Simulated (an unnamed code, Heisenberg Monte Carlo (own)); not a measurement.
# EuO: checking a spin model with pencil and paper

Given the computed couplings of EuO, work out by hand what they imply, and check the program's own numbers.

Method: PBE with U = 6 eV on Eu f; plane-wave spin-polarised DFT, collinear, default PAW files, exchange couplings from one run's states, in the unnamed code.

The experiments to compare with:

For EuO (bulk crystal), “Measurements of thermodynamic and transport properties of EuC2: a low-temperature analogue of EuO” (2011, arxiv:1103.0980) quotes earlier work: ordering temperature (Curie temperature, quoted) 69 K [literature value quoted in passing, without reference or sample details].

In doubt: couplings from runs with rigid moments are approximate, which bears on exchange couplings and what follows from them.

## Step 1: The starting structure

Symmetry: Fm-3m, No. 225, cubic system. Conventional cell: a = 5.144 Å, b = 5.144 Å, c = 5.144 Å, α = 90.00°, β = 90.00°, γ = 90.00°. Eu has 6 O at 2.57 Å nearest. O has 6 Eu at 2.57 Å nearest. Farther neighbours and most contacts between anions are not listed.

As a file:

```cif
data_structure
_symmetry_space_group_name_H-M 'Fm-3m'
_symmetry_Int_Tables_number 225
_cell_length_a 5.1439
_cell_length_b 5.1439
_cell_length_c 5.1439
_cell_angle_alpha 90.000
_cell_angle_beta 90.000
_cell_angle_gamma 90.000
_cell_volume 136.11
loop_
_atom_site_label
_atom_site_type_symbol
_atom_site_symmetry_multiplicity
_atom_site_Wyckoff_symbol
_atom_site_fract_x
_atom_site_fract_y
_atom_site_fract_z
_atom_site_occupancy
Eu1 Eu 4 a 0.00000 0.00000 0.00000 1
O1 O 4 b 0.50000 0.00000 0.00000 1
```

## Step 2: Given

File input.yaml:

```yaml
crystal:
  lattice:
    - [0.0, 2.57195, 2.57195]
    - [2.57195, 0.0, 2.57195]
    - [2.57195, 2.57195, 0.0]
  atoms:
    - { symbol: Eu, position: [0.0, 0.0, 0.0], spin: 6.8 }
    - { symbol: O, position: [0.5, 0.5, 0.5] }
magnetization:
  spin_polarized: true
kpoints:
  mp_grid: { grid: [10, 10, 10] }
  band_path:
    path:
      - [0.0, 0.0, 0.0]
      - [0.5, 0.0, 0.5]
      - [0.625, 0.25, 0.625]
      - [0.375, 0.375, 0.75]
      - [0.0, 0.0, 0.0]
      - [0.5, 0.5, 0.5]
      - [0.5, 0.25, 0.75]
    npoints: 11
hamiltonian:
  xc: pbe
  hubbard: { sites: [{ species: Eu, l: f, u_eff: 6.0 }] }
scf:
  occupations: { method: fermi_dirac, width: 0.1 }
  lower_state_search: "off"
output:
  write_bands: true
  eigenstates:
    nscf_kmesh: { grid: [14, 14, 14] }
    top_band: c36
    exchange_couplings: { magnetic: [{ species: Eu }] }
checkpoint:
  read: ground.run
```

The run is started by

```bash
> dft run input.yaml --threads 2 --pin off --max-ram 5120MiB --backend cpu --events-out ev --progress --plain --runs-dir out
```

Numbers of over 12 decimals in the logs are rounded to 6 here.

The log of the run:

```text
[...]
k-point 1 ↑: bands = [... 8 lower, 11.4392, 11.8619, 11.8619, 11.8967, 12.4822, 12.5479, 12.5479, 14.4358, ... 3 higher]
  k-point 2 ↑: bands = [... 8 lower, 11.4809, 11.7839, 11.7839, 11.8991, 12.2049, 12.2850, 12.2850, 15.6141, ... 3 higher]
  k-point 46 ↓: bands = [... 8 lower, 15.7881, 17.6529, 19.4620, 22.0250, 22.1583, 22.2264, 22.4443, 22.4646, ... 3 higher]
Occupation matrices written to <dir>
[key lines of the parts left out:]
SCF converged after 2 iterations
Magnetization: 7.0000 μB (15.0000 up, 8.0000 down)
Free energy (F): -9336.556038 eV
Fermi energy:    12.960806 eV
```

Wall time 5.6 min (2 threads of Arm Neoverse V1, shared host); peak memory 2 GiB.

This run about the ferromagnetic state, at constrained moments, gave the couplings below. The convention is E = −Σ J_ij e_i·e_j over ordered pairs of unit vectors, so every pair counts twice and J > 0 favours parallel moments. The Eu atoms that carry the moments see the same couplings, so one of them stands for all; s is +1 for neighbours whose moment is parallel in this state and −1 for opposed ones.

```csv
distance (Å),neighbours z,s,J (meV)
3.64,12,+1,1.38
5.14,6,+1,0.362
6.30,24,+1,0.0139
7.27,12,+1,0.012
```

Shells beyond 7.27 Å are left out: from this cut on the running sum stays, over the next shells, within 2.5 % of the sum out to 10.9 Å, so closeness to the program's value is partly built in; the exercise shows the formula.

## Step 3: Mean-field temperature

Replace the neighbours of one spin by their thermal mean, ⟨e_j⟩ = s_j m ẑ. Since each pair enters the energy twice, the spin feels E = −h e_z with h = 2 J₀ m and J₀ = Σ z s J. A classical unit vector in this field has m = L(h/k_BT), and the Langevin function starts as L(x) ≈ x/3. A solution with m ≠ 0 first appears where 2 J₀/(3 k_BT) = 1.

| distance (Å) | z × s × J | term (meV) | running J₀ (meV) | 2 J₀/3k_B (K) |
| --- | --- | --- | --- | --- |
| 3.64 | 12 × (+1) × (1.38) | 16.6 | 16.6 | 128 |
| 5.14 | 6 × (+1) × (0.362) | 2.17 | 18.7 | 145 |
| 6.30 | 24 × (+1) × (0.0139) | 0.334 | 19.1 | 148 |
| 7.27 | 12 × (+1) × (0.012) | 0.144 | 19.2 | 149 |

With k_B = 0.08617 meV/K: T = 2 × 19.21 / (3 × 0.08617) = 149 K. The program, summing all shells, gives 152 K.

## Step 4: A magnon energy

A small precession e_i ∝ exp(iq·R_i) about the ferromagnet obeys ħω(q) = (2g/μ)[J(0) − J(q)], without damping, with g = 2, μ = 6.999 the moment in Bohr magnetons that a rotation carries, and J(q) = Σ J cos(q·R). At the point W, q = (0.500, 0.250, 0.750) in fractions of the reciprocal vectors:

| distance (Å) | z | Σ cos(q·R) | (z − Σ cos) × J (meV) |
| --- | --- | --- | --- |
| 3.64 | 12 | -4.00 | 22.1 |
| 5.14 | 6 | 2.00 | 1.45 |
| 6.30 | 24 | 8.00 | 0.222 |
| 7.27 | 12 | -4.00 | 0.192 |

The sum is 23.9 meV, so ħω = 4 × 23.94 / 6.999 = 13.7 meV. The program's branch has 14.0 meV there.

## Step 5: Long waves

For small q, 1 − cos(q·R) ≈ (q·R)²/2, and the mean over directions gives q²R²/6. So ħω = D q² with D = (4/μ) Σ z J R²/6 = 28.3 meV Å² from the listed shells; the program's fit gives 32.0 meV Å². The weight R² lets far shells count more here than in J₀, so the short table is less accurate for D.

## Step 6: Energies of other orders

The energy of a collinear order is −Σ z s J a spin, with the signs s of that order. Summed by program over every pair out to 10.9 Å, against the free energies of self-consistent runs at a smearing of 0.1 eV (meV a magnetic atom, above «ferro +»; q in fractions of the reciprocal vectors of the smallest cell):

| typed order | from the couplings | self-consistent | largest moment (μB) |
| --- | --- | --- | --- |
| antiferro q=(0,0,1/2) +− | 21.7 | 20.4 | 6.75 |
| antiferro q=(0,1/2,1/2) +− | 23.1 | 21.5 | 6.74 |

## Step 7: Outcome

```
J₀ from the table                               : 19.2 meV
mean-field temperature by hand                  : 149 K
mean-field temperature of the program           : 152 K
magnon at W, by hand and by the program         : 13.7 and 14.0 meV
spin-wave stiffness, by hand and by the program : 28.3 and 32.0 meV Å²
```

**Reading.** The table gives J₀ = 19.2 meV and a mean-field temperature of 149 K, 2.5 % from the program's value. Summed by distance, the neighbours at 3.64 Å support the order most, with 16.6 meV. The couplings miss the energies of the other orders by up to 7 %; leaving out the last 1 Å of pairs moves the sums by up to 0.0336 meV. Fluctuations lower the estimate: 122 K by Tyablikov, 119 K by Monte Carlo (own code), smoothed heat-capacity peak and 130 K by its susceptibility peak, against 152 K in mean field. Possible causes of the miss against experiment: the U used is a customary value.

**Limits.** The temperatures are classical; the common factor (S+1)/S = 1.3 would raise each of them and widen every miss. On simple test lattices, Monte Carlo cells of this size put the heat-capacity peak about 5 % under the transition. Couplings at another state differ pair by pair by 28 % of their summed size (both at rigid moments); this tests the other formula, not the couplings tabled. In sibling runs with other settings (the kind of rotation; 1 of 1 at rigid moments) this order has 114 K in mean field. This exercise is set only for crystals whose listed pairs give the program's mean-field value within 4 %, so that agreement is no test of the method. Temperatures are for classical spins of fixed length. Couplings of f moments are uncertain: rigid ones can be several times the constrained ones, and both can miss. The cell is a database entry; whether it is the phase that this substance takes at low temperature was not checked, so the results belong to this structure alone. The program's own search for lower states was off in the run that this rests on. The 4f shell is half filled, so it carries no orbital moment to first order.

Calculation against experiment:

| quantity | measured | mean field, by hand | Tyablikov | Monte Carlo (own code), smoothed heat-capacity peak | its susceptibility peak |
| --- | --- | --- | --- | --- | --- |
| ordering temperature (K) | 69 | 149 (+115.4 %) | 122 (+76.6 %) | 119 (+72.7 %) | 130 (+88.7 %) |

Measured values from arxiv:1103.0980 (2011).

Verdict: For the ordering temperature, of the levels listed nearest comes Monte Carlo (own code), smoothed heat-capacity peak (+72.7 %) and farthest mean field, by hand (+115.4 %). No cell relaxation is part of this session.

[Logs and program files are shortened in this print: banners, set-up blocks, solver, clock and traceback lines can be left out without a mark of their own.]

[Logs are printed without paths, hosts, clocks, repeated set-up lines and the standing remarks that a program may print on its own settings, such as how far it seeks lower states.]

[Hosts, paths, dates, database ids (printed as entryN), source tags and the programs' standing remarks are cut or masked in the printed files.]

[Where a cell is said to come from a database of computed structures, the database is the Materials Project.]
